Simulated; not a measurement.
# The substitutional impurity Cd_Mg in MgO (Fm-3m) at charge +1

How does the lattice of MgO (Fm-3m) respond to Cd_Mg at charge +1, and which states lie at the filling edge? The model is a cell of 54 host atoms with 1 Mg taken out and 1 Cd put in.

Main program and level: unnamed code; plane-wave PAW DFT, r2SCAN; relaxation and single points of a defect supercell at fixed charge in a uniform background.

## Step 1: The starting structure

The cell holds 54 atoms: 26 Mg, 27 O and 1 Cd. Its edges and angles: a = 8.925 Å, b = 8.925 Å, c = 8.925 Å, α = 60.0°, β = 60.0°, γ = 60.0°. It derives from MgO (space group Fm-3m). Nearest the centre at fractional (0.667, 0.667, 0.333): Cd51 at 0.00 Å, O28 at 2.10 Å, O44 at 2.10 Å, O32 at 2.10 Å, O34 at 2.10 Å, O46 at 2.10 Å, O50 at 2.10 Å, Mg9 at 2.98 Å. The cell carries charge +1.

Screening for the image-charge correction: ε∞ = 3.24, ε0 = 10.37, from a response run on this crystal (DFPT, PBEsol) at that run's own cell.

The cell's shortest repeat is 8.9 Å.

The total moment is held at 1 μB.

## Step 2: Geometry, r2SCAN

Each atom starts 0.05 Å or so off its site in a random direction: a symmetric start keeps its symmetry, and would miss off-centre moves and Jahn–Teller distortions. Forces are taken at one point at (¼, ¼, ¼). The cell holds 1 electron fewer than the neutral one, with a uniform background that keeps it neutral on the whole. The electron count is odd, so at least one spin is unpaired; this run locks the moment at 1 μB.

qp1_M1.relax/input.yaml reads:

```yaml
crystal:
  lattice:
    - [0.0, 6.31124291, 6.31124291]
    - [6.31124291, 0.0, 6.31124291]
    - [6.31124291, 6.31124291, 0.0]
  atoms:
    - { symbol: Mg, position: [0.0, 0.0, 0.0] }
    - { symbol: O, position: [0.16666667, 0.16666667, 0.16666667] }
    - { symbol: Mg, position: [0.0, 0.0, 0.33333333] }
    - { symbol: O, position: [0.16666667, 0.16666667, 0.5] }
    - { symbol: Mg, position: [0.0, 0.0, 0.66666667] }
    - { symbol: O, position: [0.16666667, 0.16666667, 0.83333333] }
    - { symbol: Mg, position: [0.0, 0.33333333, 0.0] }
    - { symbol: O, position: [0.16666667, 0.5, 0.16666667] }
    - { symbol: Mg, position: [0.0, 0.33333333, 0.33333333] }
    - { symbol: O, position: [0.16666667, 0.5, 0.5] }
    - { symbol: Mg, position: [0.0, 0.33333333, 0.66666667] }
    - { symbol: O, position: [0.16666667, 0.5, 0.83333333] }
    - { symbol: Mg, position: [0.0, 0.66666667, 0.0] }
    - { symbol: O, position: [0.16666667, 0.83333333, 0.16666667] }
    - { symbol: Mg, position: [0.0, 0.66666667, 0.33333333] }
    - { symbol: O, position: [0.16666667, 0.83333333, 0.5] }
    - { symbol: Mg, position: [0.0, 0.66666667, 0.66666667] }
    - { symbol: O, position: [0.16666667, 0.83333333, 0.83333333] }
    - { symbol: Mg, position: [0.33333333, 0.0, 0.0] }
    - { symbol: O, position: [0.5, 0.16666667, 0.16666667] }
    - { symbol: Mg, position: [0.33333333, 0.0, 0.33333333] }
    - { symbol: O, position: [0.5, 0.16666667, 0.5] }
    - { symbol: Mg, position: [0.33333333, 0.0, 0.66666667] }
    - { symbol: O, position: [0.5, 0.16666667, 0.83333333] }
    - { symbol: Mg, position: [0.33333333, 0.33333333, 0.0] }
    - { symbol: O, position: [0.5, 0.5, 0.16666667] }
    - { symbol: Mg, position: [0.33333333, 0.33333333, 0.33333333] }
    - { symbol: O, position: [0.5, 0.5, 0.5] }
    - { symbol: Mg, position: [0.33333333, 0.33333333, 0.66666667] }
    - { symbol: O, position: [0.5, 0.5, 0.83333333] }
    - { symbol: Mg, position: [0.33333333, 0.66666667, 0.0] }
    - { symbol: O, position: [0.5, 0.83333333, 0.16666667] }
    - { symbol: Mg, position: [0.33333333, 0.66666667, 0.33333333] }
    - { symbol: O, position: [0.5, 0.83333333, 0.5] }
    - { symbol: Mg, position: [0.33333333, 0.66666667, 0.66666667] }
    - { symbol: O, position: [0.5, 0.83333333, 0.83333333] }
    - { symbol: Mg, position: [0.66666667, 0.0, 0.0] }
    - { symbol: O, position: [0.83333333, 0.16666667, 0.16666667] }
    - { symbol: Mg, position: [0.66666667, 0.0, 0.33333333] }
    - { symbol: O, position: [0.83333333, 0.16666667, 0.5] }
    - { symbol: Mg, position: [0.66666667, 0.0, 0.66666667] }
    - { symbol: O, position: [0.83333333, 0.16666667, 0.83333333] }
    - { symbol: Mg, position: [0.66666667, 0.33333333, 0.0] }
    - { symbol: O, position: [0.83333333, 0.5, 0.16666667] }
    - { symbol: Mg, position: [0.66666667, 0.33333333, 0.33333333] }
    - { symbol: O, position: [0.83333333, 0.5, 0.5] }
    - { symbol: Mg, position: [0.66666667, 0.33333333, 0.66666667] }
    - { symbol: O, position: [0.83333333, 0.5, 0.83333333] }
    - { symbol: Mg, position: [0.66666667, 0.66666667, 0.0] }
    - { symbol: O, position: [0.83333333, 0.83333333, 0.16666667] }
    - { symbol: Cd, position: [0.66666667, 0.66666667, 0.33333333] }
    - { symbol: O, position: [0.83333333, 0.83333333, 0.5] }
    - { symbol: Mg, position: [0.66666667, 0.66666667, 0.66666667] }
    - { symbol: O, position: [0.83333333, 0.83333333, 0.83333333] }
  host:
    repeats: [3, 3, 3]
    atoms:
      - { symbol: Mg, position: [0.0, 0.0, 0.0] }
      - { symbol: O, position: [0.5, 0.5, 0.5] }
total_charge: 1
basis:
  ecutwfc: 500
  xc_grid: 2
hamiltonian:
  xc: r2scan
  pseudopotentials: { kind: paw, paw: { folder: soft_1 } }
kpoints:
  mp_grid: { grid: [1, 1, 1], shift: [0.25, 0.25, 0.25] }
magnetization:
  spin_polarized: true
  initial_magnetization: 1
  spin_locking: { lock_magnetization: hard }
scf:
  occupations: { method: fixed }
  max_iter: 60
output:
  forces: true
  charged_corrections:
    epsilon: 3.24
    static_epsilon: 10.37
    defect_position: [0.666667, 0.666667, 0.333333]
relax:
  f_tol: 0.02
  max_steps: 80
  random_displacement: { amplitude: 0.05, seed: 9993 }
checkpoint:
  write: "../qp1_M1.relax.run"
  compress: false
  write_wavefunctions: true
  write_every: 100000
```

On the command line:

```
$ dft run input.yaml --threads 4 --pin off --max-ram 7536MiB --backend cpu --events-out ev --progress --plain --runs-dir out
```

Numbers of over 12 decimals in the logs are rounded to 6 here.

The program printed:

```text
[... repeated set-up lines and file paths are left out, and long positions are rounded to six places ...]
Warning: This run holds its total moment fixed (magnetization.spin_locking.lock_magnetization: hard) and mixes its density by anderson or broyden (scf.mixing.algorithm, typed or taken by auto). [...]
Engine: dft, aarch64-unknown-linux-gnu
Pseudopotentials: kind: paw
Pseudopotential: Mg, paw, valence charge 10, recommended cutoff 500 eV (meta_gga), soft_1/Mg.paw
Pseudopotential: O, paw, valence charge 6, recommended cutoff 500 eV (meta_gga), soft_1/O.paw
Pseudopotential: Cd, paw, valence charge 20, recommended cutoff 500 eV (meta_gga), soft_1/Cd.paw
Functional definition: r2SCAN
  parameter k0 = 0.174
  parameter k1 = 0.065
  parameter a1 = 4.9479
  exchange = r2scan_x(k0 = k0, k1 = k1, a1 = a1)
  correlation = r2scan_c
Crystal: 54 atoms, lattice volume = 502.776 Å³
Basis set: ecut = 500 eV, 12675 PW (Γ), exchange–correlation on 144×144×144 points (8 copies of the dense FFT grid, shifted against one another)
Bands: 275, of which v1, the nominal top of the filled ones, is band 221 counted from 1 (220 counted from 0)
Symmetry: 1 space group operations
k-points: 1
Non-local potential: Mg, projectors of the file, l = 0: 3, l = 1: 2, l = 2: 1
Non-local potential: O, projectors of the file, l = 0: 2, l = 1: 2, l = 2: 1
Non-local potential: Cd, projectors of the file, l = 0: 3, l = 1: 2, l = 2: 2, l = 3: 1
PAW form: soft (Blöchl's): semilocal exchange-correlation on the pseudo side does not see the compensation charge
PAW frozen core: Mg, regenerated for the run's functional (the file was generated under x = pbe(κ = 0.804, μ = 0.219515), c = pbe(β = 0.066725))
PAW frozen core: O, regenerated for the run's functional (the file was generated under x = pbe(κ = 0.804, μ = 0.219515), c = pbe(β = 0.066725))
PAW frozen core: Cd, regenerated for the run's functional (the file was generated under x = pbe(κ = 0.804, μ = 0.219515), c = pbe(β = 0.066725))
PAW one-centre angular grid: Mg, 302 points (default); XC on 224 Gauss nodes
PAW one-centre angular grid: O, 302 points (default); XC on 160 Gauss nodes
PAW one-centre angular grid: Cd, 590 points (default); XC on 160 Gauss nodes
Initial density: superposition of atomic densities (chi_scale 0.1, normalization cell, long waves kept (reshape's long-wave potential 0.15 eV rms))
Starting moments: Σ|m| = 1 μB on 54 of 54 sites
Initial wavefunctions: pseudopotential atomic-orbital guess
Functional: x = r2scan, c = r2scan; τ floored in thin density (d = 2e-4 eV/Å³)
SCF iter   1: F=—  HF=-73788.390325 eV  |F-HF|=—  |Δ(HF+E_count)|=         —  Δρ=4.55e-2 (↑4.20e-2 ↓4.55e-2)  dr2=2.13e1  dr2_τ=4.62e-1  dr2_m=1.40e-1  M=1.000 μB ∫|m|=1.042 μB  β_m=1.20  ethr=3.10e-3  ⟨swp⟩=5.0  Hψ=1582  notcnv=0  defer=104
preconditioner: auto → Resta (q_TF=auto, 2.669 Å⁻¹)  ε∞=3.1  [insulator: Δε(μ)=0.040 eV  Ē_g=17.002 eV  n_scr=168 (ndim 8)  ℏωp=24.8 eV  f_vac=0.000  ε∞_Penn≈3.1]
spin=Collinear: Resta preconditioning applied to the charge; magnetization (m = ρ↑ − ρ↓) channel mixes plain (no charge-response kernel on spin).
SCF iter   2: F=—  HF=-73793.033842 eV  |F-HF|=—  |Δ(HF+E_count)|=    4.64e0  Δρ=3.00e-2 (↑3.00e-2 ↓2.94e-2)  dr2=1.05e1  dr2_τ=1.00e-1  dr2_m=1.55e-2  M=1.000 μB ∫|m|=1.166 μB  β_m=1.20  ethr=3.10e-3  ⟨swp⟩=2.0  Hψ=980  notcnv=0  defer=105  κ⁻¹=1.0e0(r=1)
SCF iter   3: F=—  HF=-73796.743592 eV  |F-HF|=—  |Δ(HF+E_count)|=    3.71e0  Δρ=1.98e-2 (↑1.08e-2 ↓1.98e-2)  dr2=2.98e0  dr2_τ=6.38e-2  dr2_m=3.27e-1  M=1.000 μB ∫|m|=1.269 μB  β_m=1.20  ethr=2.37e-3  ⟨swp⟩=2.0  Hψ=906  notcnv=0  defer=101  κ⁻¹=1.3e-1(r=2)
SCF iter   4: F=—  HF=-73797.335388 eV  |F-HF|=—  |Δ(HF+E_count)|=   5.92e-1  Δρ=1.09e-2 (↑8.51e-3 ↓1.09e-2)  dr2=1.47e0  dr2_τ=1.93e-2  dr2_m=2.69e-2  M=1.000 μB ∫|m|=1.229 μB  β_m=1.20  ethr=6.76e-4  ⟨swp⟩=2.0  Hψ=812  notcnv=0  defer=105  κ⁻¹=4.3e-2(r=3)
SCF iter   5: F=—  HF=-73798.076240 eV  |F-HF|=—  |Δ(HF+E_count)|=   7.41e-1  Δρ=1.52e-2 (↑4.13e-3 ↓1.52e-2)  dr2=1.25e0  dr2_τ=3.71e-2  dr2_m=2.64e-1  M=1.000 μB ∫|m|=1.219 μB  β_m=1.20  ethr=3.33e-4  ⟨swp⟩=3.0  Hψ=657  notcnv=0  defer=105  κ⁻¹=9.2e-3(r=4)
SCF iter   6: F=—  HF=-73798.082375 eV  |F-HF|=—  |Δ(HF+E_count)|=   6.13e-3  Δρ=8.61e-3 (↑2.91e-3 ↓8.61e-3)  dr2=4.47e-1  dr2_τ=9.15e-3  dr2_m=7.31e-2  M=1.000 μB ∫|m|=1.187 μB  β_m=1.20  ethr=2.84e-4  ⟨swp⟩=2.0  Hψ=707  notcnv=0  defer=105  κ⁻¹=2.7e-3(r=5)
SCF iter   7: F=—  HF=-73798.083346 eV  |F-HF|=—  |Δ(HF+E_count)|=   9.71e-4  Δρ=4.49e-3 (↑1.88e-3 ↓4.49e-3)  dr2=1.07e-1  dr2_τ=2.63e-3  dr2_m=2.35e-2  M=1.000 μB ∫|m|=1.170 μB  β_m=1.20  ethr=1.01e-4  ⟨swp⟩=2.5  Hψ=742  notcnv=0  defer=105  κ⁻¹=1.5e-3(r=6)
SCF iter   8: F=—  HF=-73798.102749 eV  |F-HF|=—  |Δ(HF+E_count)|=   1.94e-2  Δρ=4.55e-3 (↑1.04e-3 ↓4.55e-3)  dr2=1.21e-1  dr2_τ=2.42e-3  dr2_m=2.32e-2  M=1.000 μB ∫|m|=1.177 μB  β_m=1.20  ethr=2.42e-5  ⟨swp⟩=2.5  Hψ=737  notcnv=0  defer=105  κ⁻¹=1.3e-3(r=7)
SCF iter   9: F=—  HF=-73798.102932 eV  |F-HF|=—  |Δ(HF+E_count)|=   1.83e-4  Δρ=4.06e-3 (↑6.81e-4 ↓4.06e-3)  dr2=9.82e-2  dr2_τ=1.79e-3  dr2_m=1.75e-2  M=1.000 μB ∫|m|=1.176 μB  β_m=1.20  ethr=2.42e-5  ⟨swp⟩=2.0  Hψ=704  notcnv=0  defer=105  κ⁻¹=6.2e-4(r=8)
SCF iter  10: F=—  HF=-73798.105372 eV  |F-HF|=—  |Δ(HF+E_count)|=   2.44e-3  Δρ=7.11e-3 (↑6.19e-4 ↓7.11e-3)  dr2=2.83e-1  dr2_τ=5.69e-3  dr2_m=5.73e-2  M=1.000 μB ∫|m|=1.186 μB  β_m=1.20  ethr=2.23e-5  ⟨swp⟩=1.5  Hψ=458  notcnv=0  defer=96  κ⁻¹=7.3e-5(r=8)
SCF iter  11: F=—  HF=-73798.114833 eV  |F-HF|=—  |Δ(HF+E_count)|=   9.46e-3  Δρ=1.17e-2 (↑4.47e-4 ↓1.17e-2)  dr2=7.67e-1  dr2_τ=1.52e-2  dr2_m=1.58e-1  M=1.000 μB ∫|m|=1.215 μB  β_m=1.20  ethr=2.23e-5  ⟨swp⟩=2.0  Hψ=572  notcnv=0  defer=105  κ⁻¹=1.2e-4(r=8)
SCF iter  12: F=—  HF=-73798.108558 eV  |F-HF|=—  |Δ(HF+E_count)|=   6.27e-3  Δρ=5.97e-3 (↑2.81e-4 ↓5.97e-3)  dr2=1.98e-1  dr2_τ=4.10e-3  dr2_m=4.09e-2  M=1.000 μB ∫|m|=1.182 μB  β_m=1.20  ethr=2.23e-5  ⟨swp⟩=2.0  Hψ=573  notcnv=0  defer=105  κ⁻¹=1.9e-5(r=8)
SCF iter  13: F=—  HF=-73798.106518 eV  |F-HF|=—  |Δ(HF+E_count)|=   2.04e-3  Δρ=1.72e-3 (↑1.51e-4 ↓1.72e-3)  dr2=1.70e-2  dr2_τ=3.46e-4  dr2_m=3.48e-3  M=1.000 μB ∫|m|=1.172 μB  β_m=1.20  ethr=2.23e-5  ⟨swp⟩=1.5  Hψ=459  notcnv=0  defer=100  κ⁻¹=3.0e-5(r=8)
SCF iter  14: F=—  HF=-73798.106654 eV  |F-HF|=—  |Δ(HF+E_count)|=   1.36e-4  Δρ=9.72e-4 (↑9.84e-5 ↓9.72e-4)  dr2=5.24e-3  dr2_τ=1.09e-4  dr2_m=1.09e-3  M=1.000 μB ∫|m|=1.170 μB  β_m=1.20  ethr=3.86e-6  ⟨swp⟩=1.0  Hψ=457  notcnv=0  defer=93  κ⁻¹=1.9e-5(r=8)
[...]
SCF iter   4: F=—  HF=-73799.424791 eV  |F-HF|=—  |Δ(HF+E_count)|=   1.85e-5  Δρ=9.84e-5 (↑7.82e-5 ↓9.84e-5)  dr2=7.36e-5  dr2_τ=2.70e-6  dr2_m=9.48e-6  M=1.000 μB ∫|m|=1.186 μB  β_m=1.20  ethr=4.87e-8  ⟨swp⟩=2.0  Hψ=652  notcnv=0  defer=96  κ⁻¹=2.9e-2(r=3)
SCF iter   5: F=—  HF=-73799.425438 eV  |F-HF|=—  |Δ(HF+E_count)|=   6.47e-4  Δρ=1.42e-4 (↑3.05e-5 ↓1.42e-4)  dr2=1.19e-4  dr2_τ=2.86e-6  dr2_m=2.23e-5  M=1.000 μB ∫|m|=1.186 μB  β_m=1.20  ethr=1.67e-8  ⟨swp⟩=2.0  Hψ=895  notcnv=0  defer=96  κ⁻¹=2.6e-3(r=4)
SCF iter   6: F=—  HF=-73799.425438 eV  |F-HF|=—  |Δ(HF+E_count)|=   7.08e-7  Δρ=2.89e-5 (↑1.70e-5 ↓2.89e-5)  dr2=6.57e-6  dr2_τ=1.26e-7  dr2_m=7.33e-7  M=1.000 μB ∫|m|=1.186 μB  β_m=1.20  ethr=1.67e-8  ⟨swp⟩=2.0  Hψ=649  notcnv=0  defer=96  κ⁻¹=2.9e-4(r=5)
SCF iter   7: F=—  HF=-73799.425439 eV  |F-HF|=—  |Δ(HF+E_count)|=   9.75e-7  Δρ=1.40e-5 (↑8.10e-6 ↓1.40e-5)  dr2=1.63e-6  dr2_τ=3.17e-8  dr2_m=1.47e-7  M=1.000 μB ∫|m|=1.186 μB  β_m=1.20  ethr=1.49e-9  ⟨swp⟩=2.0  Hψ=649  notcnv=0  defer=96  κ⁻¹=1.6e-4(r=6)
SCF iter   8: F=—  HF=-73799.425439 eV  |F-HF|=—  |Δ(HF+E_count)|=   1.21e-7  Δρ=5.27e-6 (↑5.12e-6 ↓5.27e-6)  dr2=3.11e-7  dr2_τ=5.57e-9  dr2_m=2.80e-9  M=1.000 μB ∫|m|=1.186 μB  β_m=1.20  ethr=3.69e-10  ⟨swp⟩=2.0  Hψ=569  notcnv=0  defer=96  κ⁻¹=5.1e-5(r=7)
SCF iter   9: F=—  HF=-73799.425439 eV  |F-HF|=—  |Δ(HF+E_count)|=   8.69e-8  Δρ=2.28e-6 (↑2.03e-6 ↓2.28e-6)  dr2=4.94e-8  dr2_τ=1.29e-9  dr2_m=1.80e-9  M=1.000 μB ∫|m|=1.186 μB  β_m=1.20  ethr=2.27e-11  ⟨swp⟩=2.0  Hψ=1642  notcnv=0  κ⁻¹=7.6e-6(r=8)
SCF iter  10: F=-73799.425439 eV  HF=-73799.425439 eV  |F-HF|=9.49e-9  |Δ(HF+E_count)|=   1.59e-8  Δρ=1.30e-6 (↑1.19e-6 ↓1.30e-6)  dr2=1.56e-8  dr2_τ=4.36e-10  dr2_m=3.02e-10  M=1.000 μB ∫|m|=1.186 μB  ethr=1.12e-11  ⟨swp⟩=3.0  Hψ=1117  notcnv=0
SCF 5 converged in 10 iterations: F = -73799.425439 eV  dr2 = 1.56e-8
relax step   5: F+E_penalty+E_count = -73799.42543894 eV  Δ(F+E_penalty+E_count) = -1.871e-3 eV  max|allowed force component| = 1.605e-2 eV/Å  Δτ_max = 0.0082 Å  (10 SCF iters, accepted)
NSCF: frozen V_eff on 1 k-points
the band table was solved once a step of the walk had ended and its energy, with any forces and stress, was formed, with the checks that follow a solve (2249 applications of the Hamiltonian). They found nothing against the state; [...]
iter 1 solved again at ethr=3.52e-12 eV; its pass at ethr=3.10e-3 eV (dr2=1.55e-8 eV) is discarded
SCF iter   1: F=—  HF=-73799.425439 eV  |F-HF|=—  |Δ(HF+E_count)|=         —  Δρ=1.30e-6 (↑1.19e-6 ↓1.30e-6)  dr2=1.56e-8  dr2_τ=4.38e-10  dr2_m=3.04e-10  M=1.000 μB ∫|m|=1.186 μB  β_m=1.20  ethr=3.52e-12  ⟨swp⟩=1.0  Hψ=1532  notcnv=0
SCF iter   2: F=-73799.425439 eV  HF=-73799.425439 eV  |F-HF|=6.05e-9  |Δ(HF+E_count)|=   5.44e-9  Δρ=9.07e-7 (↑8.96e-7 ↓9.07e-7)  dr2=8.34e-9  dr2_τ=2.17e-10  dr2_m=9.91e-11  M=1.000 μB ∫|m|=1.186 μB  ethr=3.52e-12  ⟨swp⟩=2.0  Hψ=999  notcnv=0
SCF 6 converged in 2 iterations: F = -73799.425439 eV  dr2 = 8.34e-9
NSCF: frozen V_eff on 1 k-points
the band table was solved once a step of the walk had ended and its energy, with any forces and stress, was formed, with the checks that follow a solve (1586 applications of the Hamiltonian). They found nothing against the state; [...]
SCF converged after 2 iterations
Stability not checked: this state was not tested for a lower state beside it, because the mixer in use, unlike msr1, does not test its closes by its own steps (another_mixer; see scf.mixing.algorithm and scf.lower_state_search)
Magnetization: 1.0000 μB (221.0000 up, 220.0000 down)
Absolute magnetization: 1.1818 μB (∫|ρ↑−ρ↓|, with the PAW one-centre terms)
Spin contamination: 0.0034 ħ² per cell (⟨S²⟩ above its minimum at these occupations)
Per-site moments (μB) at R_I (Å): [(0.000892995, 0.842596), (0.022958, 0.857479), (-0.000139585, 0.867200), [... 51 left out ...]
Free energy (F): -73799.425439 eV
Harris-Foulkes:  -73799.425439 eV  (|F-HF|=6.05e-9)
Internal energy: -73799.425439 eV  (E = F + TS)
E sigma→0 (E₀):  -73799.425439 eV
Fermi energy:    8.267740 (↑ 8.095593, ↓ 8.267740) eV
--- Per-component energies (eV) ---
  E_band       = -8452.195746
  E_kinetic    = 6964.140620
  E_local      = -47175.368388  (includes V_loc(G=0)·N_el)
  E_nonlocal   = 6588.269541
  E_hartree    = 16112.344288
  E_xc         = -2779.202315
  E_vxc        = -4005.329612  (∫ρ·V_xc dr)
  E_paw        = -16485.799277  (= ΣΔE_a)
  E_vpaw       = -3304.916838  (= ΣTr[D̂ρ^β])
  E_aug_tail   = 0.007548  (compensation charges beyond the density's cutoff)
  E_vtau       = 256.312875  (kinetic-family band-sum trace: ∫τ·v_τ [+ j·A + Jᵃ·Aᵃ] dr)
  E_ewald      = -37021.708871
  E_core_change = -2.108585  (= ΣΔE_core)
  E_smearing   = -0.000000  (= −TS)
  E_closure    = -0.000000  (closes the sum)
  E_deformation_potential = 18.655780  (in the stress; not in F)
  Σ components = -73799.425439   (vs F -73799.425439, Δ=0.00e0)
--- Forces (eV/Å), atoms counted from 1 ---
  atom   1  Mg    -0.00382708    -0.00538000    -0.00997081
  atom   2  O      0.00564766    -0.00617893     0.00142267
  [... 25 atoms left out ...]
  atom  28  O      0.00207649     0.00577260    -0.00666068
  [... 3 atoms left out ...]
  atom  32  O      0.01361950     0.01637119    -0.01359794
  [... 1 atom left out ...]
  atom  34  O      0.00991196    -0.00200996     0.00030272
  atom  35  Mg     0.00360852     0.00167215     0.00232800
  [... 8 atoms left out ...]
  atom  44  O     -0.00942673     0.00047864     0.00563649
  [... 1 atom left out ...]
  atom  46  O      0.00324849    -0.00164337    -0.00069497
  atom  47  Mg    -0.00443838    -0.00929067     0.01238972
  [... 2 atoms left out ...]
  atom  50  O     -0.00572501     0.01541009     0.00081947
  atom  51  Cd     0.00054717     0.00571804     0.00370936
  [... 1 atom left out ...]
  atom  53  Mg    -0.00404894    -0.00096978    -0.00277119
  [... 1 atom left out ...]
  max |Σ_I F_I| component: 2.19e-2 eV/Å
--- Charged-cell corrections in eV (Makov–Payne, q = +1.000 e, ε = 10.370) ---
  F (periodic)     = -73799.425439  (uncorrected; the corrections below are reported, never added to it)
  E_corr1          = +0.252188  (monopole, q²α_M/2εL)
  F Makov-Payne    = -73799.173251  (F + E_corr1; no measured alignment; for a localised charge, not one spread in a band: unchecked)
  no potential alignment in this run, which stands beside a crystal: run the host's input off dft write-host-input, and read the two finished runs by dft place-levels (neither reads a slab, a wire or a sheet, whose cell leaves a vacuum)
--- Band table (eV) ---
  k-point 0 ↑: bands = ["-95.0533", "-66.8532", "-66.8512", "-66.8442", [... 267 left out ...] "21.5950", "21.6698", "21.8114", "21.8288"]
  k-point 0 ↓: bands = ["-94.8749", "-66.8538", "-66.8518", "-66.8448", [... 267 left out ...] "21.6182", "21.6812", "21.8292", "21.8411"]
--- Relaxed structure (5 steps of the walk, 5 accepted, 0 SCFs on fresh bases) ---
  F+E_penalty+E_count = -73799.42543894 eV   max|allowed force component| = 1.605e-2 eV/Å
  atoms:
    - { symbol: Mg, position: [0.002454, 0.002849, -0.001937] }
    - { symbol: O, position: [0.164996, 0.169176, 0.166382] }
    [... 25 atoms left out ...]
    - { symbol: O, position: [0.492428, 0.494155, 0.506903] }
    [... 3 atoms left out ...]
    - { symbol: O, position: [0.491194, 0.842136, 0.158266] }
    [... 1 atom left out ...]
    - { symbol: O, position: [0.496697, 0.836807, 0.503803] }
    - { symbol: Mg, position: [0.329625, 0.665373, 0.670681] }
    [... 8 atoms left out ...]
    - { symbol: O, position: [0.837491, 0.497086, 0.163323] }
    [... 1 atom left out ...]
    - { symbol: O, position: [0.843268, 0.492020, 0.508326] }
    - { symbol: Mg, position: [0.667820, 0.329755, 0.670945] }
    [... 2 atoms left out ...]
    - { symbol: O, position: [0.841472, 0.840180, 0.159970] }
    - { symbol: Cd, position: [0.667031, 0.666994, 0.333521] }
    [... 1 atom left out ...]
    - { symbol: Mg, position: [0.669775, 0.664478, 0.670968] }
    [... 1 atom left out ...]
```

The job ended after 2.8 min (4 threads of Arm Neoverse V2, shared host; peak memory 2.5 GiB).

Relaxation path:

```tsv
step	energy less that of the first step (eV)	largest force component (eV/Å)
1	0.0000	1.9188
2	-1.0190	0.5608
3	-1.3096	0.1117
4	-1.3162	0.0733
5	-1.3181	0.0161
```

The atoms that moved most (Å, from the sites as typed, ahead of the random displacement, the mean shift of all atoms taken out):

```tsv
atom	dx	dy	dz	length
O32	-0.001	-0.112	-0.005	0.112
O46	-0.001	0.111	0.007	0.112
O28	0.003	-0.008	-0.090	0.090
O50	-0.002	0.005	0.090	0.090
Mg53	0.010	0.043	0.001	0.044
Mg49	-0.010	-0.043	-0.001	0.044
O44	-0.043	0.001	0.003	0.043
O34	0.043	-0.001	-0.004	0.043
```

The largest force component ends at 0.0161 eV/Å, within the tolerance of 0.02 eV/Å. The energy fell by 1.32 eV, counted from the randomly displaced start.

Neighbours of Cd51 at the end:

```tsv
atom	distance (Å)
O34	2.146
O44	2.146
O28	2.193
O50	2.194
O46	2.216
O32	2.216
Mg33	3.009
Mg37	3.010
Mg21	3.010
Mg15	3.010
Mg9	3.010
Mg13	3.010
Mg35	3.010
Mg47	3.011
Mg49	3.012
Mg53	3.013
```

(Part 1 of 2 ends here.)

[Logs are printed without paths, hosts, clocks, repeated set-up lines and the standing remarks that a program may print on its own settings, such as how far it seeks lower states.]

[Hosts, paths, dates, database ids (printed as entryN), source tags and the programs' standing remarks are cut or masked in the printed files.]

[A defect's name tells the site on which it was built; relaxed atoms can leave that site.]

[For some hosts the program warned that the k-mesh of the response run may be too coarse for force constants and the static dielectric constant; such warnings are not shown here.]
